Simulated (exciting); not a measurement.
## Electron–core-hole interaction in the Cl K spectrum of TlClO3

How far do the exchange and direct terms reshape the Cl K edge of TlClO3?

Main program and level: exciting sodium; X-ray absorption, core-level Bethe-Salpeter equation, exchange and statically screened direct term, Tamm-Dancoff, all-electron LAPW+lo LDA.

## (1) Starting point

The structure is trigonal, space group R3m (No. 160). Conventional cell: a = 6.116 Å, b = 6.116 Å, c = 8.726 Å, α = 90.00°, β = 90.00°, γ = 120.00°. Tl has 3 O at 3.01 Å nearest. Nearest to Cl lie 3 O at 1.51 Å. O has 1 Cl at 1.51 Å nearest. Farther neighbours and most contacts between anions are not listed.

As a file:

```cif
data_structure
_symmetry_space_group_name_H-M 'P 1'
_symmetry_Int_Tables_number 1
_cell_length_a 4.5749
_cell_length_b 4.5749
_cell_length_c 4.5749
_cell_angle_alpha 83.898
_cell_angle_beta 83.898
_cell_angle_gamma 83.898
_cell_volume 94.23
loop_
_atom_site_label
_atom_site_type_symbol
_atom_site_fract_x
_atom_site_fract_y
_atom_site_fract_z
_atom_site_occupancy
Tl1 Tl 0.99934 0.99934 0.99934 1
Cl2 Cl 0.51116 0.51116 0.51116 1
O3 O 0.44423 0.84104 0.44423 1
O4 O 0.44423 0.44423 0.84104 1
O5 O 0.84104 0.44423 0.44423 1
```

Differences between curves are given as r.m.s. difference over r.m.s. height.

## (2) The self-consistent potential

The species files are the program's own, with muffin-tin radii set in the input.

The input, input.xml:

```
<input>
  <title>TlClO3</title>
  <structure speciespath="." autormt="false" epslat="1.0e-5">
    <crystal>
      <basevect>5.7791373111 3.3365864824 5.4964561106</basevect>
      <basevect>-5.7791373111 3.3365864824 5.4964561106</basevect>
      <basevect>0.0000000000 -6.6731729645 5.4964561106</basevect>
    </crystal>
    <species speciesfile="Tl.xml" rmt="2.010">
      <atom coord="0.9993440000 0.9993440000 0.9993440000"/>
    </species>
    <species speciesfile="Cl.xml" rmt="1.387">
      <atom coord="0.5111580000 0.5111580000 0.5111580000"/>
    </species>
    <species speciesfile="O.xml" rmt="1.387">
      <atom coord="0.4442280000 0.8410420000 0.4442280000"/>
      <atom coord="0.4442280000 0.4442280000 0.8410420000"/>
      <atom coord="0.8410420000 0.4442280000 0.4442280000"/>
    </species>
  </structure>
  <groundstate do="fromscratch" xctype="LDA_PW" ngridk="3 3 3" rgkmax="7" gmaxvr="14" nempty="8" swidth="0.001" maxscl="100" epsengy="1e-5"/>
</input>
```

The run is started by

```sh
$ OMP_NUM_THREADS=1 mpirun -n 2 exciting
```

What it wrote:

```text
EXCITING SODIUM started
********************************************************************************
* Ground-state run starting from atomic densities                              *
********************************************************************************
+ Starting initialization                                                      +
 Lattice vectors (cartesian) :
      5.7791373111      3.3365864824      5.4964561106
     -5.7791373111      3.3365864824      5.4964561106
      0.0000000000     -6.6731729645      5.4964561106
 Reciprocal lattice vectors (cartesian) :
      0.5436092767      0.3138529622      0.3810446332
     -0.5436092767      0.3138529622      0.3810446332
      0.0000000000     -0.6277059245      0.3810446332
 Unit cell volume                           :     635.9155050136
 Brillouin zone volume                      :       0.3900678809
 Species :    1 (Tl)
     parameters loaded from                 :    Tl.xml
     name                                   :    thallium
     nuclear charge                         :     -81.00000000
     electronic charge                      :      81.00000000
     atomic mass                            :  372567.96410000
     muffin-tin radius                      :       2.01000000
     # of radial points in muffin-tin       :     600
     atomic positions (lattice) :
       1 :   0.00000000  0.00000000  0.00000000
 Species :    2 (Cl)
     parameters loaded from                 :    Cl.xml
     name                                   :    chlorine
     nuclear charge                         :     -17.00000000
     electronic charge                      :      17.00000000
     atomic mass                            :   64626.31859000
     muffin-tin radius                      :       1.38700000
     # of radial points in muffin-tin       :     300
     atomic positions (lattice) :
       1 :   0.51181400  0.51181400  0.51181400
 Species :    3 (O)
     parameters loaded from                 :    O.xml
     name                                   :    oxygen
     nuclear charge                         :      -8.00000000
     electronic charge                      :       8.00000000
     atomic mass                            :   29165.12203000
     muffin-tin radius                      :       1.38700000
     # of radial points in muffin-tin       :     250
     atomic positions (lattice) :
       1 :   0.44488400  0.84169800  0.44488400
       2 :   0.44488400  0.44488400  0.84169800
       3 :   0.84169800  0.44488400  0.44488400
 Total number of atoms per unit cell        :       5
 Spin treatment                             :    spin-unpolarised
 Number of Bravais lattice symmetries       :      12
 Number of crystal symmetries               :       6
 k-point grid                               :       3    3    3
 Total number of k-points                   :      10
 k-point set is reduced with crystal symmetries
 R^MT_min * |G+k|_max (rgkmax)              :       7.00000000
 Species with R^MT_min                      :       2 (Cl)
 Maximum |G+k| for APW functions            :       5.04686373
 Maximum |G| for potential and density      :      14.00000000
 G-vector grid sizes                        :      40    40    40
 Total number of G-vectors                  :   29473
 Maximum angular momentum used for
     APW functions                          :       8
     computing H and O matrix elements      :       8
     potential and density                  :       8
     inner part of muffin-tin               :       2
 Total nuclear charge                       :    -122.00000000
 Total electronic charge                    :     122.00000000
 Total core charge                          :      78.00000000
 Total valence charge                       :      44.00000000
 Number of empty states                     :       8
 Total number of valence states             :      31
 Maximum Hamiltonian size                   :    1422
 Maximum number of plane-waves              :    1389
 Total number of local-orbitals             :      33
 Exchange-correlation type                  :       3
     Perdew-Wang, Phys. Rev. B 45, 13244 (1992)
 Smearing scheme                            :    Gaussian
 Smearing width                             :       0.00100000
 Using multisecant Broyden potential mixing
+ Ending initialization                                                        +
********************************************************************************
* Groundstate module started                                                   *
********************************************************************************
 Output level for this task is set to normal
+ Self-consistent loop started                                                 +
 Density and potential initialised from atomic data
+ SCF iteration number :    1                                                  +
 Total energy                               :    -20952.61351665
 _______________________________________________________________
 Fermi energy                               :         0.11552899
 Kinetic energy                             :     24188.24698766
 Coulomb energy                             :    -44718.63577278
 Exchange energy                            :      -410.67184585
 Correlation energy                         :       -11.55288568
 DOS at Fermi energy (states/Ha/cell)       :         0.00000000
 Electron charges :
     core                                   :        78.00000000
     core leakage                           :         0.01043007
     valence                                :        44.00000000
     interstitial                           :        11.96733817
     charge in muffin-tin spheres :
                  atom     1    Tl          :        77.25847616
                  atom     2    Cl          :        12.09889978
                  atom     3     O          :         6.89176197
                  atom     4     O          :         6.89176197
                  atom     5     O          :         6.89176197
     total charge in muffin-tins            :       110.03266183
     total charge                           :       122.00000000
 Estimated fundamental gap                  :         0.20305174
        valence-band maximum at   10      0.6667  0.6667  0.6667
     conduction-band minimum at    7      0.3333  0.3333  0.3333
[... further iterations ...]
| Convergence targets achieved. Performing final SCF iteration                 +
 Total energy                               :    -20962.02021976
 _______________________________________________________________
 Fermi energy                               :         0.13228462
 Kinetic energy                             :     24180.02968639
 Coulomb energy                             :    -44720.24996612
 Exchange energy                            :      -410.26759137
 Correlation energy                         :       -11.53234866
 DOS at Fermi energy (states/Ha/cell)       :         0.00000000
 Electron charges :
     core                                   :        78.00000000
     core leakage                           :         0.01014988
     valence                                :        44.00000000
     interstitial                           :        12.76657009
     charge in muffin-tin spheres :
                  atom     1    Tl          :        77.35523833
                  atom     2    Cl          :        12.49507413
                  atom     3     O          :         6.46103915
                  atom     4     O          :         6.46103915
                  atom     5     O          :         6.46103915
     total charge in muffin-tins            :       109.23342991
     total charge                           :       122.00000000
 Estimated fundamental gap                  :         0.15984118
        valence-band maximum at    7      0.3333  0.3333  0.3333
     conduction-band minimum at    7      0.3333  0.3333  0.3333
+ Self-consistent loop stopped                                                 +
 STATE.OUT is written
********************************************************************************
* Groundstate module stopped                                                   *
********************************************************************************
 Total time spent (seconds)                 :       404.98
| EXCITING SODIUM stopped                                                      =
```

It took 6.8 min on 2 MPI ranks of Arm Neoverse V1, shared host.

The mesh shows a gap of 4.35 eV. Core levels (Dirac, from the valence top):

```
atom  level  energy (eV)
  Cl  1s1/2      -2740.2
  Cl  2s1/2       -249.2
  Cl  2p1/2       -190.4
  Cl  2p3/2       -188.7
```

## (3) A richer basis for the empty states

Each species file gets more local orbitals, built from u and its energy derivative at 0.15 Ha and u at 0.9 Ha.

input.xml is that of step 2.

The input, SPECIES.xml, added lines:

```
<lo l="L">  <!-- L = 0, 1, 2, and 3 from Cs on -->
  <wf matchingOrder="0" trialEnergy="0.1500" searchE="false"/>
  <wf matchingOrder="1" trialEnergy="0.1500" searchE="false"/>
  <wf matchingOrder="0" trialEnergy="0.9000" searchE="false"/>
</lo>
```

The run is started by

```sh
$ OMP_NUM_THREADS=1 mpirun -n 2 exciting
```

What it wrote:

```text
EXCITING SODIUM started
********************************************************************************
* Ground-state run starting from atomic densities                              *
********************************************************************************
+ Starting initialization                                                      +
[... lattice and species ...]
 Spin treatment                             :    spin-unpolarised
 Number of Bravais lattice symmetries       :      12
 Number of crystal symmetries               :       6
 k-point grid                               :       3    3    3
 Total number of k-points                   :      10
 k-point set is reduced with crystal symmetries
 R^MT_min * |G+k|_max (rgkmax)              :       7.00000000
 Species with R^MT_min                      :       2 (Cl)
 Maximum |G+k| for APW functions            :       5.04686373
 Maximum |G| for potential and density      :      14.00000000
 G-vector grid sizes                        :      40    40    40
 Total number of G-vectors                  :   29473
 Maximum angular momentum used for
     APW functions                          :       8
     computing H and O matrix elements      :       8
     potential and density                  :       8
     inner part of muffin-tin               :       2
 Total nuclear charge                       :    -122.00000000
 Total electronic charge                    :     122.00000000
 Total core charge                          :      78.00000000
 Total valence charge                       :      44.00000000
 Number of empty states                     :       8
 Total number of valence states             :      31
 Maximum Hamiltonian size                   :    1474
 Maximum number of plane-waves              :    1389
 Total number of local-orbitals             :      85
 Exchange-correlation type                  :       3
     Perdew-Wang, Phys. Rev. B 45, 13244 (1992)
 Smearing scheme                            :    Gaussian
 Smearing width                             :       0.00100000
 Using multisecant Broyden potential mixing
+ Ending initialization                                                        +
********************************************************************************
* Groundstate module started                                                   *
********************************************************************************
 Output level for this task is set to normal
+ Self-consistent loop started                                                 +
 Density and potential initialised from atomic data
+ SCF iteration number :    1                                                  +
 Total energy                               :    -20952.77590796
 _______________________________________________________________
 Fermi energy                               :         0.11549436
 Kinetic energy                             :     24188.47255738
 Coulomb energy                             :    -44719.00069667
 Exchange energy                            :      -410.69438142
 Correlation energy                         :       -11.55338725
 DOS at Fermi energy (states/Ha/cell)       :         0.00000000
 Electron charges :
     core                                   :        78.00000000
     core leakage                           :         0.01043007
     valence                                :        44.00000000
     interstitial                           :        11.97131059
     charge in muffin-tin spheres :
                  atom     1    Tl          :        77.25841054
                  atom     2    Cl          :        12.09918170
                  atom     3     O          :         6.89036573
                  atom     4     O          :         6.89036573
                  atom     5     O          :         6.89036573
     total charge in muffin-tins            :       110.02868941
     total charge                           :       122.00000000
 Estimated fundamental gap                  :         0.20306092
        valence-band maximum at   10      0.6667  0.6667  0.6667
     conduction-band minimum at    7      0.3333  0.3333  0.3333
[... further iterations ...]
+ SCF iteration number :   42                                                  +
[key lines of the parts left out:]
Total energy                               :    -20962.02275550
Fermi energy                               :         0.13260719
```

It took 15 min on 2 MPI ranks.

The run was cut off at its time limit.

(Continued in part 2 of 3.)

[Banner, clock and machine lines of the logs are left out without a mark of their own.]

[Logs are printed without paths, hosts, clocks, repeated set-up lines and the standing remarks that a program may print on its own settings, such as how far it seeks lower states.]

[Hosts, paths, dates, database ids (printed as entryN), source tags and the programs' standing remarks are cut or masked in the printed files.]
